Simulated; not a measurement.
# Al2CdS4 (I-4) as a reference phase

A reference phase for chemical potentials: Al2CdS4 (I-4).

Method: plane-wave PAW DFT, r2SCAN; relaxation of a reference phase for chemical potentials; PAW set soft_1.

## Step 1: Starting point

It takes space group I-4 (No. 82, tetragonal). The conventional cell has a = 5.590 Å, b = 5.590 Å, c = 10.172 Å, α = 90.00°, β = 90.00°, γ = 90.00°. Al has 4 S at 2.26 Å nearest. Nearest to Al lie 4 S at 2.26 Å. Nearest to Cd lie 4 S at 2.55 Å. S has 2 Al at 2.26 Å and 1 Cd at 2.55 Å nearest. Farther neighbours and most contacts between anions are not listed.

## Step 2: Reference phase

Lattice and positions are set free, within the symmetry that the program keeps.

Input file r2scan/input.yaml:

```yaml
crystal:
  lattice:
    - [-2.7948574, 2.7948574, 5.0860711]
    - [2.7948574, -2.7948574, 5.0860711]
    - [2.7948574, 2.7948574, -5.0860711]
  atoms:
    - { symbol: Al, position: [0.75, 0.25, 0.5] }
    - { symbol: Al, position: [0.5, 0.5, 0.0] }
    - { symbol: Cd, position: [0.0, 0.0, 0.0] }
    - { symbol: S, position: [0.60109155, 0.14558767, 0.01518683] }
    - { symbol: S, position: [0.13040084, 0.58590472, 0.98481317] }
    - { symbol: S, position: [0.85441233, 0.86959916, 0.45550388] }
    - { symbol: S, position: [0.41409528, 0.39890845, 0.54449612] }
basis:
  ecutwfc: 500
  xc_grid: 2
hamiltonian:
  xc: r2scan
  pseudopotentials: { kind: paw, paw: { folder: soft_1 } }
kpoints:
  mp_grid: { grid: [7, 7, 7] }
scf:
  occupations: { method: fermi_dirac, width: 0.01 }
  max_iter: 150
output:
  forces: true
  stress: true
relax:
  f_tol: 0.01
  max_steps: 60
  cell: {}
checkpoint:
  write: "../r2scan.run"
  compress: false
  write_wavefunctions: false
  write_every: 100000
```

Started as:

```
$ dft run input.yaml --threads 4 --pin off --max-ram 6594MiB --backend cpu --events-out ev --progress --plain --runs-dir out
```

Numbers of over 12 decimals in the logs are rounded to 6 here.

The program printed:

```text
[... repeated set-up lines and file paths are left out, and long positions are rounded to six places ...]
Engine: dft, aarch64-unknown-linux-gnu
Pseudopotentials: kind: paw
Pseudopotential: Al, paw, valence charge 3, recommended cutoff 500 eV (meta_gga), soft_1/Al.paw
Pseudopotential: Cd, paw, valence charge 20, recommended cutoff 500 eV (meta_gga), soft_1/Cd.paw
Pseudopotential: S, paw, valence charge 6, recommended cutoff 500 eV (meta_gga), soft_1/S.paw
Functional definition: r2SCAN
  parameter k0 = 0.174
  parameter k1 = 0.065
  parameter a1 = 4.9479
  exchange = r2scan_x(k0 = k0, k1 = k1, a1 = a1)
  correlation = r2scan_c
Crystal: 7 atoms, lattice volume = 158.914 Å³
Basis set: ecut = 500 eV, 4035 PW (Γ), exchange–correlation on 96×96×96 points (8 copies of the dense FFT grid, shifted against one another)
Bands: 32, of which v1, the nominal top of the filled ones, is band 25 counted from 1 (24 counted from 0)
Symmetry: 4 space group operations
Space group: I-4 (ITA 82), of the structure as read, at distance tolerance 5.4e-5 Å
k-points: 52 of 343 (time reversal used)
Non-local potential: Al, projectors of the file, l = 0: 2, l = 1: 2, l = 2: 1
Non-local potential: Cd, projectors of the file, l = 0: 3, l = 1: 2, l = 2: 2, l = 3: 1
Non-local potential: S, projectors of the file, l = 0: 2, l = 1: 2, l = 2: 1
PAW form: soft (Blöchl's): semilocal exchange-correlation on the pseudo side does not see the compensation charge
PAW frozen core: Al, regenerated for the run's functional (the file was generated under x = pbe(κ = 0.804, μ = 0.219515), c = pbe(β = 0.066725))
PAW frozen core: Cd, regenerated for the run's functional (the file was generated under x = pbe(κ = 0.804, μ = 0.219515), c = pbe(β = 0.066725))
PAW frozen core: S, regenerated for the run's functional (the file was generated under x = pbe(κ = 0.804, μ = 0.219515), c = pbe(β = 0.066725))
PAW one-centre angular grid: Al, 302 points (default); XC on 160 Gauss nodes
PAW one-centre angular grid: Cd, 590 points (default); XC on 160 Gauss nodes
PAW one-centre angular grid: S, 302 points (default); XC on 160 Gauss nodes
Initial density: superposition of atomic densities (chi_scale 0.1, normalization cell, long waves kept (reshape's long-wave potential 0.03 eV rms))
Initial wavefunctions: pseudopotential atomic-orbital guess
Functional: x = r2scan, c = r2scan; τ floored in thin density (d = 2e-4 eV/Å³)
SCF iter   1: F=—  HF=-12980.931969 eV  |F-HF|=—  |Δ(HF+E_count)|=         —  Δρ=4.57e-2  dr2=3.35e0  dr2_τ=8.62e-2  ethr=3.10e-3  ⟨swp⟩=9.0  Hψ=9312  notcnv=0
preconditioner: auto → Resta (q_TF=auto, 2.250 Å⁻¹)  ε∞=3.7  [insulator: Δε(μ)=3.233 eV  Ē_g=11.684 eV  σ=0.010 eV  W_gap=1.00  n_scr=34 (ndim 8)  ℏωp=19.1 eV  f_vac=0.000  D(μ)=0.00/eV (n_scr^D=0)  ε∞_Penn≈3.7]
SCF iter   2: F=—  HF=-12980.369878 eV  |F-HF|=—  |Δ(HF+E_count)|=   5.62e-1  Δρ=2.08e-2  dr2=6.65e-1  dr2_τ=2.98e-2  ethr=3.10e-3  ⟨swp⟩=3.0  Hψ=3814  notcnv=0  defer=85
SCF iter   3: F=—  HF=-12980.437897 eV  |F-HF|=—  |Δ(HF+E_count)|=   6.80e-2  Δρ=7.13e-3  dr2=7.14e-2  dr2_τ=1.88e-3  ethr=1.33e-3  ⟨swp⟩=3.5  Hψ=2976  notcnv=0  defer=33
automatic band count: iteration 3 solves 31 bands in place of 32: the levels show a gap, and the empty bands left out lie too high to hold charge; the band table lists the bands solved (type scf.n_extra_bands for more)
SCF iter   4: F=—  HF=-12980.451147 eV  |F-HF|=—  |Δ(HF+E_count)|=   1.32e-2  Δρ=1.30e-3  dr2=2.43e-3  dr2_τ=7.52e-5  ethr=1.43e-4  ⟨swp⟩=3.0  Hψ=3369  notcnv=0  defer=64
SCF iter   5: F=—  HF=-12980.452172 eV  |F-HF|=—  |Δ(HF+E_count)|=   1.03e-3  Δρ=2.91e-4  dr2=1.49e-4  dr2_τ=1.24e-5  ethr=4.86e-6  ⟨swp⟩=2.0  Hψ=2729  notcnv=0  defer=12
automatic band count: iteration 5 solves 30 bands in place of 31: the levels show a gap, and the empty bands left out lie too high to hold charge; the band table lists the bands solved (type scf.n_extra_bands for more)
SCF iter   6: F=—  HF=-12980.452220 eV  |F-HF|=—  |Δ(HF+E_count)|=   4.78e-5  Δρ=6.62e-5  dr2=1.01e-5  dr2_τ=3.89e-7  ethr=2.97e-7  ⟨swp⟩=2.0  Hψ=2414  notcnv=0  defer=12
SCF iter   7: F=—  HF=-12980.452236 eV  |F-HF|=—  |Δ(HF+E_count)|=   1.63e-5  Δρ=1.46e-5  dr2=3.89e-7  dr2_τ=1.09e-8  ethr=2.01e-8  ⟨swp⟩=2.0  Hψ=2620  notcnv=0  defer=12
SCF iter   8: F=-12980.452237 eV  HF=-12980.452237 eV  |F-HF|=5.53e-9  |Δ(HF+E_count)|=   1.36e-7  Δρ=2.48e-6  dr2=1.27e-8  dr2_τ=6.53e-10  ethr=2.00e-10  ⟨swp⟩=5.0  Hψ=6379  notcnv=0
SCF 1 converged in 8 iterations: F = -12980.452237 eV  dr2 = 1.27e-8
  greatest PAW one-centre occupation: 1.002 electrons in one spin orbital (limit 2), on the Cd atom at site 2 (counted from 0), in its partial waves of l = 0
relax step   1: F+E_penalty+E_count = -12980.45223656 eV  Δ(F+E_penalty+E_count) = +0.000e0 eV  max|allowed force component| = 2.485e-2 eV/Å  Δτ_max = 0.0000 Å  P = +0.068 GPa  Ω = 158.914 Å³  (8 SCF iters, dr2 threshold 1.00e-7 eV, accepted)
[... the SCF cycles and remarks between the steps are left out from here to the last step ...]
relax step   2: F+E_penalty+E_count = -12980.45255340 eV  Δ(F+E_penalty+E_count) = -3.168e-4 eV  max|allowed force component| = 7.099e-3 eV/Å  Δτ_max = 0.0059 Å  P = +0.024 GPa  Ω = 159.215 Å³  energy of the carried Pulay correction = -5.549e-5 eV  (6 SCF iters, dr2 threshold 3.86e-8 eV, accepted)
Initial wavefunctions: pseudopotential atomic-orbital guess (no wavefunctions were taken with the density)
iter 1 solved again at ethr=9.01e-7 eV; its pass at ethr=3.10e-3 eV (dr2=4.51e-4 eV) is discarded
SCF iter   1: F=—  HF=-12980.452587 eV  |F-HF|=—  |Δ(HF+E_count)|=         —  Δρ=1.72e-5  dr2=1.89e-8  dr2_τ=1.46e-8  ethr=9.01e-7  ⟨swp⟩=4.3  Hψ=14248  notcnv=0
eigensolver tolerance schedule: the retry pair's looser diagonalisation over-reported the residual by 23794.18 of it (diagonalisation noise at an unbounded share of the residual, at the tolerance the schedule requests for it); [...]
SCF iter   2: F=—  HF=-12980.452609 eV  |F-HF|=—  |Δ(HF+E_count)|=   2.19e-5  Δρ=8.68e-6  dr2=5.88e-9  dr2_τ=3.47e-8  ethr=3.79e-11  ⟨swp⟩=4.0  Hψ=4658  notcnv=0
SCF iter   3: F=—  HF=-12980.452610 eV  |F-HF|=—  |Δ(HF+E_count)|=   5.42e-7  Δρ=4.01e-6  dr2=1.34e-9  dr2_τ=7.36e-9  ethr=1.18e-11  ⟨swp⟩=3.0  Hψ=2917  notcnv=0
SCF iter   4: F=—  HF=-12980.452610 eV  |F-HF|=—  |Δ(HF+E_count)|=   1.48e-7  Δρ=2.18e-7  dr2=8.36e-11  dr2_τ=5.92e-12  ethr=2.67e-12  ⟨swp⟩=2.0  Hψ=2756  notcnv=0
SCF iter   5: F=-12980.452610 eV  HF=-12980.452610 eV  |F-HF|=1.11e-10  |Δ(HF+E_count)|=  8.19e-11  Δρ=1.29e-7  dr2=1.61e-11  dr2_τ=5.65e-12  ethr=1.00e-12  ⟨swp⟩=5.0  Hψ=6148  notcnv=0
SCF 3 converged in 5 iterations: F = -12980.452610 eV  dr2 = 1.61e-11
relax step   3: F+E_penalty+E_count = -12980.45260968 eV  Δ(F+E_penalty+E_count) = -5.628e-5 eV  max|allowed force component| = 7.108e-3 eV/Å  Δτ_max = 0.0000 Å  P = +0.024 GPa  Ω = 159.215 Å³  stress off target by 2.97e-2 GPa  SCF on the basis re-selected at this cell (its energy is not comparable with the rows above)  (5 SCF iters)
basis re-selected at this cell: Δ(F+E_penalty+E_count) = -5.628e-5 eV, ΔP = +0.000 GPa vs the last step (what re-selecting the basis moved, of the pressure what is left beyond the Pulay correction that the steps carried, after the strain that the cell walked [...]
SCF converged after 5 iterations
Free energy (F): -12980.452610 eV
Harris-Foulkes:  -12980.452610 eV  (|F-HF|=1.11e-10)
Internal energy: -12980.452610 eV  (E = F + TS)
E sigma→0 (E₀):  -12980.452610 eV
Fermi energy:    5.715350 eV
--- Per-component energies (eV) ---
  E_band       = -608.545629
  E_kinetic    = 911.800108
  E_local      = -5321.908082  (includes V_loc(G=0)·N_el)
  E_nonlocal   = 276.218199
  E_hartree    = 2377.625911
  E_xc         = -556.700112
  E_vxc        = -638.438440  (∫ρ·V_xc dr)
  E_paw        = -7539.790571  (= ΣΔE_a)
  E_vpaw       = -626.159019  (= ΣTr[D̂ρ^β])
  E_aug_tail   = 0.000015  (compensation charges beyond the density's cutoff)
  E_vtau       = 34.689812  (kinetic-family band-sum trace: ∫τ·v_τ [+ j·A + Jᵃ·Aᵃ] dr)
  E_ewald      = -3126.574029
  E_core_change = -1.124048  (= ΣΔE_core)
  E_smearing   = -0.000000  (= −TS)
  E_closure    = 0.000000  (closes the sum)
  Σ components = -12980.452610   (vs F -12980.452610, Δ=0.00e0)
--- Forces (eV/Å), atoms counted from 1 ---
  atom   1  Al     0.00000000    -0.00000000     0.00000000
  atom   2  Al    -0.00000000     0.00000000     0.00000000
  atom   3  Cd     0.00000000    -0.00000000     0.00000000
  atom   4  S     -0.00132859     0.00123498    -0.00710796
  atom   5  S      0.00132859    -0.00123498    -0.00710796
  atom   6  S      0.00123498     0.00132859     0.00710796
  atom   7  S     -0.00123498    -0.00132859     0.00710796
  max |Σ_I F_I| component: 1.04e-17 eV/Å
--- Stress (GPa, compression-positive) ---
        0.029670       0.000011      -0.000000
       -0.000011       0.029670      -0.000000
       -0.000000      -0.000000       0.011915
  P = ⅓ Tr σ = 0.0238 GPa (0.238 kbar)
--- Relaxed structure (2 steps of the walk, 2 accepted, 1 SCFs on fresh bases) ---
  F+E_penalty+E_count = -12980.45260968 eV   max|allowed force component| = 7.108e-3 eV/Å   (the final SCF, on the basis selected at the relaxed cell)
  cell:  # Å, volume = 159.2147 Å³
    - [-2.797705, 2.797705, 5.085331]
    - [2.797705, -2.797705, 5.085331]
    - [2.797705, 2.797705, -5.085331]
  atoms:
    - { symbol: Al, position: [0.75, 0.250000, 0.500000] }
    - { symbol: Al, position: [0.5, 0.5, 0] }
    - { symbol: Cd, position: [0, 0, 0.0] }
    - { symbol: S, position: [0.602258, 0.146030, 0.015978] }
    - { symbol: S, position: [0.130052, 0.586280, 0.984022] }
    - { symbol: S, position: [0.853970, 0.869948, 0.456228] }
    - { symbol: S, position: [0.413720, 0.397742, 0.543772] }
```

It took 25 s on 4 threads of Arm Neoverse V2, shared host; peak memory 0.71 GiB.

Step by step:

```csv
step,energy less that of the first step (eV),largest force component (eV/Å),pressure (GPa),volume (Å³)
1,0.0000,0.0248,0.07,158.91
2,-0.0003,0.0071,0.02,159.21
3*,-0.0004,0.0071,0.02,159.21
```

Relaxation steps marked * repeat the geometry before them on a plane-wave basis chosen anew for their cell, so energy and pressure can jump there.

The run keeps the 4 symmetry operations that it works with, so distortions that break them were not tested.

```csv
"conventional cell, symmetrised",before,after,change
a (Å),5.590,5.595,+0.1 %
b (Å),5.590,5.595,+0.1 %
c (Å),10.172,10.171,-0.0 %
volume (Å³/atom),22.70,22.74,+0.2 %
```

Final coordinates:

```xyz
7
Lattice="-2.7977 2.7977 5.0853 2.7977 -2.7977 5.0853 2.7977 2.7977 -5.0853" Properties=species:S:1:pos:R:3 pbc="T T T"
Al    0.0000    2.7977    2.5427
Al    0.0000    0.0000    5.0853
Cd    0.0000    0.0000    0.0000
S    -1.2317    1.3211    3.7240
S     4.0294    1.4766   -1.3613
S     1.3211    1.2317    6.4466
S     1.4766    1.5660    1.3613
```

This step gave:

- energy per atom on the program's zero: -1854.3504 eV

The cell grew by 0.2 % in volume. From the first step to the last the energy fell by 0.000 eV, across changes of basis, and the largest move was 0.006 Å (S6 and 3 other atoms alike).

## Step 3: What came out

| Quantity | Value |
| --- | --- |
| formation energy from Al (fcc), Cd (hcp) and S (Pnnm) | -1.163 eV/atom |
| volume per atom, start and end | 22.70 and 22.74 Å³ |
| cell vectors at the end, lengths | 6.443, 6.443, 6.443 Å |

The cell grew by 0.2 % in volume. From the first step to the last the energy fell by 0.000 eV, across changes of basis, and the largest move was 0.006 Å (S6 and 3 other atoms alike). The energy per atom is on the program's own zero and has a meaning only in differences between runs alike.

[Logs are printed without paths, hosts, clocks, repeated set-up lines and the standing remarks that a program may print on its own settings, such as how far it seeks lower states.]

[Elemental Th, Pa, Ac and Ra were run at their measured lattice, without relaxation.]

[Hosts, paths, dates, database ids (printed as entryN), source tags and the programs' standing remarks are cut or masked in the printed files.]
